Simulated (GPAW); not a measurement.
# Quasiparticle gap of Li2HN (R3m) in GPAW

Aim: the G0W0 gap of Li2HN (R3m) on LDA, step by step.

Program: GPAW 26.7.0. Level of theory: LDA and many-body steps on it, plane waves. Results are calculated unless marked as measured.

### Step 1. The structure

It takes space group R3m (No. 160, trigonal). Conventional cell: a = 3.603 Å, b = 3.603 Å, c = 9.097 Å, α = 90.00°, β = 90.00°, γ = 120.00°. Li has 1 H at 1.76 Å and 3 N at 2.09 Å nearest. Li has 4 N at 2.07 to 2.29 Å and 3 H at 2.08 Å nearest. Nearest to H lie 1 N at 1.03 Å and 4 Li at 1.76 to 2.08 Å. N has 1 H at 1.03 Å and 7 Li at 2.07 to 2.29 Å nearest. Farther neighbours and most contacts between anions are not listed.

The cell and positions are those that the Materials Project relaxed with its own functionals (PBE, PBE+U or r2SCAN), kept fixed.

### Step 2. Ground state

This step: GPAW 26.7.0; DFT, LDA, plane waves, PAW.

The ground-state density comes first.

run.py

```python
import json
import numpy as np
from gpaw.mpi import world
from ase import Atoms
from gpaw import GPAW, PW, FermiDirac

atoms = Atoms(['Li', 'Li', 'H', 'N'],
    cell=[[1.8015508543, 1.0401258707, 3.0323412269],
      [-1.8015508543, 1.0401258707, 3.0323412269],
      [0.0000000000, -2.0802517414, 3.0323412269]],
    scaled_positions=[[0.2822100000, 0.2822100000, 0.2822100000],
      [0.7472460000, 0.7472460000, 0.7472460000],
      [0.0885170000, 0.0885170000, 0.0885170000],
      [0.9750260000, 0.9750260000, 0.9750260000]],
    pbc=(True, True, True))
calc = GPAW(mode=PW(600),
    xc='LDA',
    kpts={'size': (8, 8, 8), 'gamma': True},
    occupations=FermiDirac(0.001),
    nbands=-8,
    convergence={'density': 1e-6, 'bands': -3},
    maxiter=100,
    txt='gs.txt')
atoms.calc = calc
res = {'energy': atoms.get_potential_energy()}
kpts = calc.get_ibz_k_points()
res['kpts'] = kpts
res['eigenvalues'] = [calc.get_eigenvalues(kpt=k) for k in range(len(kpts))]
res['n_electrons'] = calc.get_number_of_electrons()
calc.write('gs.gpw')

if world.rank == 0:
    with open('result.json', 'w') as f:
        json.dump(res, f, default=lambda x: x.tolist())
```

On the command line:

```bash
mpirun -n 4 gpaw python run.py
```

What it wrote:

```text
__  _  _
 | _ |_)|_||  |
 |__||  | ||/\| - 26.7.0

Input parameters:
  mode=PW(ecut=600.0),
  convergence={'density': 1e-06, 'bands': -3},
  kpts=MonkhorstPack(size=(8, 8, 8), gamma=True),
  maxiter=100,
  nbands=-8,
  occupations=Occupations(name='fermi-dirac', width=0.001, fixmagmom=False),
  xc=XC(name='LDA')
  [... matrices ...]
Diagonalizing LCAO Hamiltonian
Converting LCAO to pw mode

       N

       Li

       Li

       H

Atoms  # Å, Bohr magnetons
|   | symbol |        x |         y |        z |    initial magnetic moments |
| 0 |     Li | 0.000000 | -0.000000 | 2.567271 | ( 0.0000,  0.0000,  0.0000) |
| 1 |     Li | 0.000000 | -0.000000 | 6.797715 | ( 0.0000,  0.0000,  0.0000) |
| 2 |      H | 0.000000 | -0.000000 | 0.805241 | ( 0.0000,  0.0000,  0.0000) |
| 3 |      N | 0.000000 |  0.000000 | 8.869835 | ( 0.0000,  0.0000,  0.0000) |

Unit cell  # Å
| periodic |         x |         y |        z |  lengths |    angles |
|      yes |  1.801551 |  1.040126 | 3.032341 | 3.677301 | 58.669492 |
|      yes | -1.801551 |  1.040126 | 3.032341 | 3.677301 | 58.669492 |
|      yes |  0.000000 | -2.080252 | 3.032341 | 3.677301 | 58.669492 |

Number of symmetries: 6
Symmetry operations  # r_c * U_cc + t_c -> r_c
|   | kind |            matrix            |
| 0 |  E   |  1, 0, 0,  0, 1, 0,  0, 0, 1 |
| 1 |  σ   |  1, 0, 0,  0, 0, 1,  0, 1, 0 |
| 2 |  σ   |  0, 1, 0,  1, 0, 0,  0, 0, 1 |
| 3 |  C3  |  0, 1, 0,  0, 0, 1,  1, 0, 0 |
| 4 |  C3  |  0, 0, 1,  1, 0, 0,  0, 1, 0 |
| 5 |  σ   |  0, 0, 1,  0, 1, 0,  1, 0, 0 |

BZ-sampling:
  Number of BZ points: 512
  Number of IBZ points: 65

  Monkhorst-Pack size: [8, 8, 8]
  Monkhorst-Pack shift: [0.0625, 0.0625, 0.0625]

K-points  # in reciprocal-cell coordinates
|     |                                coordinates |     weight |
|   0 | (  0.00000000,   0.00000000,   0.00000000) | 0.00195312 |
|   1 | (  0.12500000,   0.00000000,  -0.12500000) | 0.01171875 |
|   2 | (  0.12500000,   0.00000000,   0.00000000) | 0.01171875 |
|   3 | (  0.12500000,   0.12500000,  -0.12500000) | 0.01171875 |
|   4 | (  0.12500000,   0.12500000,   0.00000000) | 0.01171875 |
|   5 | (  0.12500000,   0.12500000,   0.12500000) | 0.00390625 |
|   6 | (  0.25000000,  -0.12500000,  -0.12500000) | 0.01171875 |
|   7 | (  0.25000000,   0.00000000,  -0.25000000) | 0.01171875 |
|   8 | (  0.25000000,   0.00000000,  -0.12500000) | 0.02343750 |
|   9 | (  0.25000000,   0.00000000,   0.00000000) | 0.01171875 |
| ... |                                            |            |
|  64 | (  0.50000000,   0.50000000,   0.50000000) | 0.00195312 |

Plane wave coefficients: 1153
Cutoff: 600.0 eV

Spin-components: 1 (collinear spins)
Bands:           12
Projectors:      14
Spin-degeneracy: 2
Datatype:        complex128

  Storage: CPU
  Wave functions: 14_164_800 bytes (3_541_200 per core)
  Projectors: 28_329_600 bytes (7_082_400 per core)
  [... matrices ...]
Parallelization:
  kpt:    4
  domain: 1
  band:   1

Density:
  Valence electrons: 8.0
  Components: 1
  Grid points: [21 21 21]
  Charge: 0.0  # |e|

Potential:
  Grid points: [21 21 21]

species:
  Li:
    name:    Lithium
    Z:       3.0
    valence: 1
    core:    2
    charge:  0.0  # [|e|]
    compensation charges:
      type: gauss
      rc: 0.33  # [Å]
      lmax: 2
    cutoffs:
      filter: 1.91  # [Å]
      core: 2.55  # [Å]
    projectors
    | kind |    occ | energy [eV] | rcut [Å] |
    |   2s |  1.000 |      -2.874 |    1.058 |
    |   2p |  0.000 |      -1.126 |    1.058 |
    |    s |        |      24.338 |    1.058 |

    Using partial waves for Li as LCAO basis

  H:
    name:    Hydrogen
    Z:       1.0
    valence: 1
    core:    0
    charge:  0.0  # [|e|]
    compensation charges:
      type: gauss
      rc: 0.15  # [Å]
      lmax: 2
    cutoffs:
      filter: 0.85  # [Å]
      core: 0.53  # [Å]
    projectors
    | kind |    occ | energy [eV] | rcut [Å] |
    |   1s |  1.000 |      -6.353 |    0.476 |
    |    s |        |      20.858 |    0.476 |
    |    p |        |       0.000 |    0.476 |

    Using partial waves for H as LCAO basis

  N:
    name:    Nitrogen
    Z:       7.0
    valence: 5
    core:    2
    charge:  0.0  # [|e|]
    compensation charges:
      type: gauss
      rc: 0.18  # [Å]
      lmax: 2
    cutoffs:
      filter: 1.11  # [Å]
      core: 0.96  # [Å]
    projectors
    | kind |    occ | energy [eV] | rcut [Å] |
    |   2s |  2.000 |     -18.420 |    0.603 |
    |   2p |  3.000 |      -7.237 |    0.529 |
    |    s |        |       8.791 |    0.603 |
    |    p |        |      19.974 |    0.529 |
    |    d |        |       0.000 |    0.577 |

    Using partial waves for N as LCAO basis

Reference energy: -1882.220993  # eV

eigensolver:
  PPCG
  Converge bands: -3
  niter=2

density mixing:
  MSR1-Mixer
  Pratt-step length: 0.05
  Maximum mixing coefficient: 0.75
  Old densities: 10
  SVD Regularization: 0.005
  Good broyden scale: 1.0
  Trust region scale: 1.0
  Backstep threshold: 4.0
  History deletion threshold: 6.0
  Fourier metric: weight=20.0, sigma=0.015

occupation numbers:
  Fermi-Dirac:
    width: 0.0010  # eV

poisson solver:
  ecut: 4800.0  # eV

xc functional:
  name: None

Initialization done in: 1.275 s

convergence criteria:
- Maximum integral of absolute [dens]ity change: 1e-06 electrons / valence electron
- Maximum [total energy] change in last 3 cyles: 0.0005 eV / valence electron
- Maximum integral of absolute [eigenst]ate change: 4e-08 eV^2 / valence electron
maximum number of iterations: 100

SCF iterations
|iter     |     time |      energy | eigst |  dens |
|iter:   1|  |  -19.853538 | +1.17 |       |
|iter:   2|  |  -19.477154 | -0.97 | -0.61 |
|iter:   3|  |  -18.478937 | -0.84 | -0.66 |
|iter:   4|  |  -18.453038 | -2.63 | -1.20 |
|iter:   5|  |  -18.446126 | -3.09 | -1.51 |
|iter:   6|  |  -18.446128 | -4.82 | -2.60 |
|iter:   7|  |  -18.446138c| -5.79 | -3.01 |
|iter:   8|  |  -18.446138c| -7.14 | -3.77 |
|iter:   9|  |  -18.446138c| -8.14c| -4.78 |
|iter:  10|  |  -18.446138c| -9.09c| -5.39 |
|iter:  11|  |  -18.446138c| -9.97c| -6.11c|

Converged in 11 steps
SCF loop duration: 4.983 s (0.453 s/step)
Energy contributions relative to reference atoms: (reference = -1882.220993)
  [... matrices ...]
Energy contributions:
  Kinetic:          16.157772
  Coulomb:         -14.668116
  Zero:             -0.023355
  External:          0.000000
  Xc:              -19.912439
  Entropy:          -0.000000
  Spinorbit:         0.000000
  ----------------------------
  Free energy:     -18.446138
  Extrapolated:    -18.446138

dipole moment: (0.000000, -0.000000, 17.287241)  # |e|*Ang

Fermi level: 1.656
Eigenvalues  # (at kpt = [0.000, 0.000, 0.000])
| band index |      eig [eV] | occ [0-2] |
|          0 |       -12.525 |     2.000 |
|          1 |        -1.812 |     2.000 |
|          2 |         1.493 |     2.000 |
|          3 |         1.493 |     2.000 |
|          4 |         3.912 |     0.000 |
|          5 |         8.139 |     0.000 |
|          6 |         9.707 |     0.000 |
|          7 |         9.707 |     0.000 |
|          8 |        14.183 |     0.000 |
|          9 |        16.029 |     0.000 |
|         10 |        16.032 |     0.000 |
|         11 |        16.463 |     0.000 |

Gap: 2.419 eV
Transition (v -> c):
  (s=0, k=0, n=3, [0.00, 0.00, 0.00]) -> (s=0, k=0, n=4, [0.00, 0.00, 0.00])
No difference between direct/indirect transitions
# Writing to gs.gpw (mode='')
  [... matrices ...]
```

Wall time 8.1 s (4 MPI ranks of Arm Neoverse V1, shared host); peak memory 0.62 GiB; 32 s of CPU time.

This step gave:

| Quantity | Value |
| --- | --- |
| total energy | -18.45 eV |
| gap | 2.419 eV |
| k of the valence top | 0, 0, 0 |
| k of the conduction bottom | 0, 0, 0 |
| least direct gap | 2.419 eV |

The gap is direct, at Γ.

### Step 3. Bands along the symmetry lines

Levels along a band path, at the cheap level, show where the edges lie and whether the meshes to come will hold them.

run.py

```python
import json
import numpy as np
from gpaw.mpi import world
from gpaw import GPAW

path = [[0.000000, 0.000000, 0.000000],
    [-0.062500, -0.062500, -0.062500],
    [-0.125000, -0.125000, -0.125000],
    [-0.187500, -0.187500, -0.187500],
    [-0.250000, -0.250000, -0.250000],
    [-0.312500, -0.312500, -0.312500],
    [-0.375000, -0.375000, -0.375000],
    [-0.437500, -0.437500, -0.437500],
    [-0.500000, -0.500000, -0.500000],
    [-0.500000, -0.468138, -0.531862],
    [-0.500000, -0.436276, -0.563724],
    [-0.500000, -0.404414, -0.595586],
    [-0.500000, -0.372552, -0.627448],
    [-0.500000, -0.340690, -0.659310],
    [-0.500000, -0.308828, -0.691172],
    [-0.500000, -0.276966, -0.723034],
    [-0.500000, -0.245104, -0.754896],
    [-0.245104, 0.245104, -0.500000],
    [-0.214466, 0.214466, -0.500000],
    [-0.183828, 0.183828, -0.500000],
    [-0.153190, 0.153190, -0.500000],
    [-0.122552, 0.122552, -0.500000],
    [-0.091914, 0.091914, -0.500000],
    [-0.061276, 0.061276, -0.500000],
    [-0.030638, 0.030638, -0.500000],
    [0.000000, 0.000000, -0.500000],
    [0.000000, 0.000000, -0.437500],
    [0.000000, 0.000000, -0.375000],
    [0.000000, 0.000000, -0.312500],
    [0.000000, 0.000000, -0.250000],
    [0.000000, 0.000000, -0.187500],
    [0.000000, 0.000000, -0.125000],
    [0.000000, 0.000000, -0.062500],
    [0.000000, 0.000000, 0.000000],
    [0.000000, 0.046569, -0.046569],
    [0.000000, 0.093138, -0.093138],
    [0.000000, 0.139707, -0.139707],
    [0.000000, 0.186276, -0.186276],
    [0.000000, 0.232845, -0.232845],
    [0.000000, 0.279414, -0.279414],
    [0.000000, 0.325983, -0.325983],
    [0.000000, 0.372552, -0.372552],
    [-0.372552, 0.000000, -0.627448],
    [-0.388483, 0.000000, -0.611517],
    [-0.404414, 0.000000, -0.595586],
    [-0.420345, 0.000000, -0.579655],
    [-0.436276, 0.000000, -0.563724],
    [-0.452207, 0.000000, -0.547793],
    [-0.468138, 0.000000, -0.531862],
    [-0.484069, 0.000000, -0.515931],
    [-0.500000, 0.000000, -0.500000],
    [-0.437500, 0.000000, -0.437500],
    [-0.375000, 0.000000, -0.375000],
    [-0.312500, 0.000000, -0.312500],
    [-0.250000, 0.000000, -0.250000],
    [-0.187500, 0.000000, -0.187500],
    [-0.125000, 0.000000, -0.125000],
    [-0.062500, 0.000000, -0.062500],
    [0.000000, 0.000000, 0.000000]]
calc = GPAW('gs.gpw').fixed_density(kpts=path,
    symmetry='off',
    nbands=14,
    convergence={'bands': 10},
    txt='bands.txt')
res = {}
kpts = calc.get_ibz_k_points()
res['kpts'] = kpts
res['eigenvalues'] = [calc.get_eigenvalues(kpt=k) for k in range(len(kpts))]
res['n_electrons'] = calc.get_number_of_electrons()

if world.rank == 0:
    with open('result.json', 'w') as f:
        json.dump(res, f, default=lambda x: x.tolist())
```

On the command line:

```bash
mpirun -n 4 gpaw python run.py
```

What it wrote:

```text
Diagonalizing LCAO Hamiltonian
Converting LCAO to pw mode
convergence criteria:
- Maximum integral of absolute [eigenst]ate change: 4e-08 eV^2 / valence electron
maximum number of iterations: 100

SCF iterations
|iter     |     time |      energy | eigst |  dens |
|iter:   1|  |             | +1.47 |       |
|iter:   2|  |             | -0.05 |       |
|iter:   3|  |             | -1.84 |       |
|iter:   4|  |             | -3.50 |       |
|iter:   5|  |             | -5.05 |       |
|iter:   6|  |             | -6.46 |       |
|iter:   7|  |             | -7.69c|       |
SCF steps: 7
  __  _  _
 | _ |_)|_||  |
 |__||  | ||/\| - 26.7.0

Input parameters:
  mode=PW(ecut=600.0),
  convergence={'bands': 10},
  gpts=array([21, 21, 21]),
  kpts=KPoints(kpts=array([[ 0.      ,  0.      ,  0.      ],
         [-0.0625  , -0.0625  , -0.0625  ],
         [-0.125   , -0.125   , -0.125   ],
         [-0.1875  , -0.1875  , -0.1875  ],
[...]
[-0.5     , -0.468138, -0.531862],
         [-0.5     , -0.436276, -0.563724],
         [-0.5     , -0.404414, -0.595586],
         [-0.5     , -0.372552, -0.627448],
[...]
[-0.5     , -0.308828, -0.691172],
         [-0.5     , -0.276966, -0.723034],
         [-0.5     , -0.245104, -0.754896],
         [-0.245104,  0.245104, -0.5     ],
         [-0.214466,  0.214466, -0.5     ],
         [-0.183828,  0.183828, -0.5     ],
[...]
[-0.122552,  0.122552, -0.5     ],
         [-0.091914,  0.091914, -0.5     ],
         [-0.061276,  0.061276, -0.5     ],
         [-0.030638,  0.030638, -0.5     ],
         [ 0.      ,  0.      , -0.5     ],
         [ 0.      ,  0.      , -0.4375  ],
         [ 0.      ,  0.      , -0.375   ],
[...]
[ 0.      ,  0.      , -0.0625  ],
         [ 0.      ,  0.      ,  0.      ],
         [ 0.      ,  0.046569, -0.046569],
         [ 0.      ,  0.093138, -0.093138],
         [ 0.      ,  0.139707, -0.139707],
[...]
[ 0.      ,  0.325983, -0.325983],
         [ 0.      ,  0.372552, -0.372552],
         [-0.372552,  0.      , -0.627448],
         [-0.388483,  0.      , -0.611517],
         [-0.404414,  0.      , -0.595586],
[...]
[-0.468138,  0.      , -0.531862],
         [-0.484069,  0.      , -0.515931],
[...]
[-0.125   ,  0.      , -0.125   ],
         [-0.0625  ,  0.      , -0.0625  ],
         [ 0.      ,  0.      ,  0.      ]])),
  maxiter=100,
  nbands=14,
  occupations=Occupations(name='fermi-dirac', width=0.001, fixmagmom=False),
  parallel={},
  symmetry=Symmetry(point_group=False, time_reversal=False),
  xc=XC(name='LDA')
  [... matrices ...]
timing:  # [seconds]
  Total: 0.027  # ━━━━━━━━━━━━━━━━━━━━━━━━━━━━━━━━━━━━━━━━━━━━━━━━━━━━━━━━━━━
```

It took 6.3 s on 4 MPI ranks; peak memory 0.65 GiB; 24 s of CPU time.

Numbers from this step:

- gap: 2.419 eV
- k of the valence top: 0, 0, 0
- k of the conduction bottom: 0, 0, 0
- least direct gap: 2.419 eV

The gap is 2.419 eV, as in the run before at this level.

The electronic bands at the labelled points (eV, zero at the top of the highest filled band; v1 is the highest filled band, c1 the lowest empty one):

```csv
point,v4,v3,v2,v1,c1,c2,c3,c4
Γ,-14.02,-3.30,0.00,0.00,2.42,6.65,8.21,8.21
halfway,-13.81,-4.76,-0.24,-0.24,3.90,7.14,8.62,8.62
T,-13.56,-5.91,-0.44,-0.44,5.57,7.19,8.34,8.34
halfway,-13.55,-5.58,-1.10,-0.89,4.95,7.44,8.70,9.42
H2,-13.58,-4.77,-1.96,-1.51,4.49,6.72,9.34,10.07
jump to H0,-13.58,-4.77,-1.96,-1.51,4.49,6.72,9.34,10.07
halfway,-13.66,-4.23,-2.36,-1.09,4.72,6.06,9.24,9.87
L,-13.71,-4.23,-2.24,-0.55,4.59,6.91,8.11,8.33
halfway,-13.87,-3.71,-1.43,-0.30,3.63,6.85,8.51,8.68
Γ,-14.02,-3.30,0.00,0.00,2.42,6.65,8.21,8.21
halfway,-13.82,-3.67,-1.85,-0.67,4.13,6.35,8.54,9.50
S0,-13.60,-4.49,-2.20,-1.38,3.81,7.23,9.73,10.22
jump to S2,-13.60,-4.49,-2.20,-1.38,3.81,7.23,9.73,10.22
halfway,-13.59,-4.67,-1.82,-1.47,3.06,7.65,9.87,10.32
F,-13.58,-4.73,-1.63,-1.48,2.71,7.64,10.14,10.45
halfway,-13.81,-4.12,-1.06,-0.82,3.52,6.94,8.96,9.23
Γ,-14.02,-3.30,0.00,0.00,2.42,6.65,8.21,8.21
```

The electronic bands as a text plot (rows in eV, shown from -8.0 to 8.4 only; labels by their first letter):

```
    8.1 |+++    +++            +++++   ++++++                  ++
    7.4 |    ++++++++++                            ++++++++
    6.7 |++++          +++    +++++++++++++++    ++        ++++++
    6.0 |                 ++++               ++++
    5.3 |       +++++
    4.7 |     ++     +++++++++++++             ++++
    4.0 |    +                    ++         ++    +
    3.3 |   +                       ++     ++       +    ++++++
    2.6 |+++                          +++++          ++++      ++
    1.9 |
    1.2 |
    0.6 |
   -0.1 |*********                 **********                 ***
   -0.8 |         *****     *******  **    * ****         ****
   -1.5 |             ******       **       *    **********
   -2.2 |               ***********          ********
   -2.9 |
   -3.6 |***                       *************             ****
   -4.2 |   *            **********             ****     ****
   -4.9 |    **        **                           *****
   -5.6 |      ********
   -6.3 |
   -7.0 |
   -7.7 |
         Γ       T     H|H     L        Γ         S|S F         Γ
```

### Step 4. Empty states on the mesh, 4×4×4 mesh, 87 bands

The sums over transitions need many empty states on a uniform mesh; this step solves for them.

run.py

```python
import json
import numpy as np
from gpaw.mpi import world
from gpaw import GPAW

calc = GPAW('gs.gpw').fixed_density(kpts={'size': (4, 4, 4), 'gamma': True},
    parallel={'domain': 1, 'band': 1},
    txt='nscf.txt')
calc.diagonalize_full_hamiltonian(nbands=87)
calc.write('full.gpw', mode='all')
res = {}
kpts = calc.get_ibz_k_points()
res['kpts'] = kpts
res['eigenvalues'] = [calc.get_eigenvalues(kpt=k) for k in range(len(kpts))]
res['n_electrons'] = calc.get_number_of_electrons()

if world.rank == 0:
    with open('result.json', 'w') as f:
        json.dump(res, f, default=lambda x: x.tolist())
```

On the command line:

```bash
mpirun -n 4 gpaw python run.py
```

What it wrote:

```text
Diagonalizing LCAO Hamiltonian
Converting LCAO to pw mode
convergence criteria:
- Maximum integral of absolute [eigenst]ate change: 4e-08 eV^2 / valence electron
maximum number of iterations: 100

SCF iterations
|iter     |     time |      energy | eigst |  dens |
|iter:   1|  |             | +1.20 |       |
|iter:   2|  |             | -1.04 |       |
|iter:   3|  |             | -2.71 |       |
|iter:   4|  |             | -4.46 |       |
|iter:   5|  |             | -5.83 |       |
|iter:   6|  |             | -7.37 |       |
|iter:   7|  |             | -8.01c|       |
SCF steps: 7
  __  _  _
 | _ |_)|_||  |
 |__||  | ||/\| - 26.7.0

Input parameters:
  mode=PW(ecut=600.0),
  convergence={'density': 1e-06, 'bands': -3},
  gpts=array([21, 21, 21]),
  kpts=MonkhorstPack(size=(4, 4, 4), gamma=True),
  maxiter=100,
  nbands=12,
  occupations=Occupations(name='fermi-dirac', width=0.001, fixmagmom=False),
  parallel={'domain': 1, 'band': 1},
  xc=XC(name='LDA')
Matrix size: 1140x1140
# Writing to full.gpw (mode='all')
  [... matrices ...]

timing:  # [seconds]
  Total: 6.908  # ━━━━━━━━━━━━━━━━━━━━━━━━━━━━━━━━━━━━━━━━━━━━━━━━━━━━━━━━━━━
```

The job ended after 10 s (4 MPI ranks; peak memory 1.1 GiB; 41 s of CPU time).

This step gave:

```yaml
gap: 2.419 eV
k_of_the_valence_top: 0, 0, 0
k_of_the_conduction_bottom: 0, 0, 0
least_direct_gap: 2.419 eV
k_points_computed: 13
lowest_point_of_the_top_converged_band_above_the_valence_top: 93.1748 eV
```

On this mesh the gap is 2.419 eV.

[end of part 1 of 2]

[Paths, hosts, dates, memory and timing lines, banners, echoed tables and standing remarks are left out of the program output.]

[Logs are printed without paths, hosts, clocks, repeated set-up lines and the standing remarks that a program may print on its own settings, such as how far it seeks lower states.]

[Runs of the session that timed out or met a known fault of the program may be left out.]

[Hosts, paths, dates, database ids (printed as entryN), source tags and the programs' standing remarks are cut or masked in the printed files.]
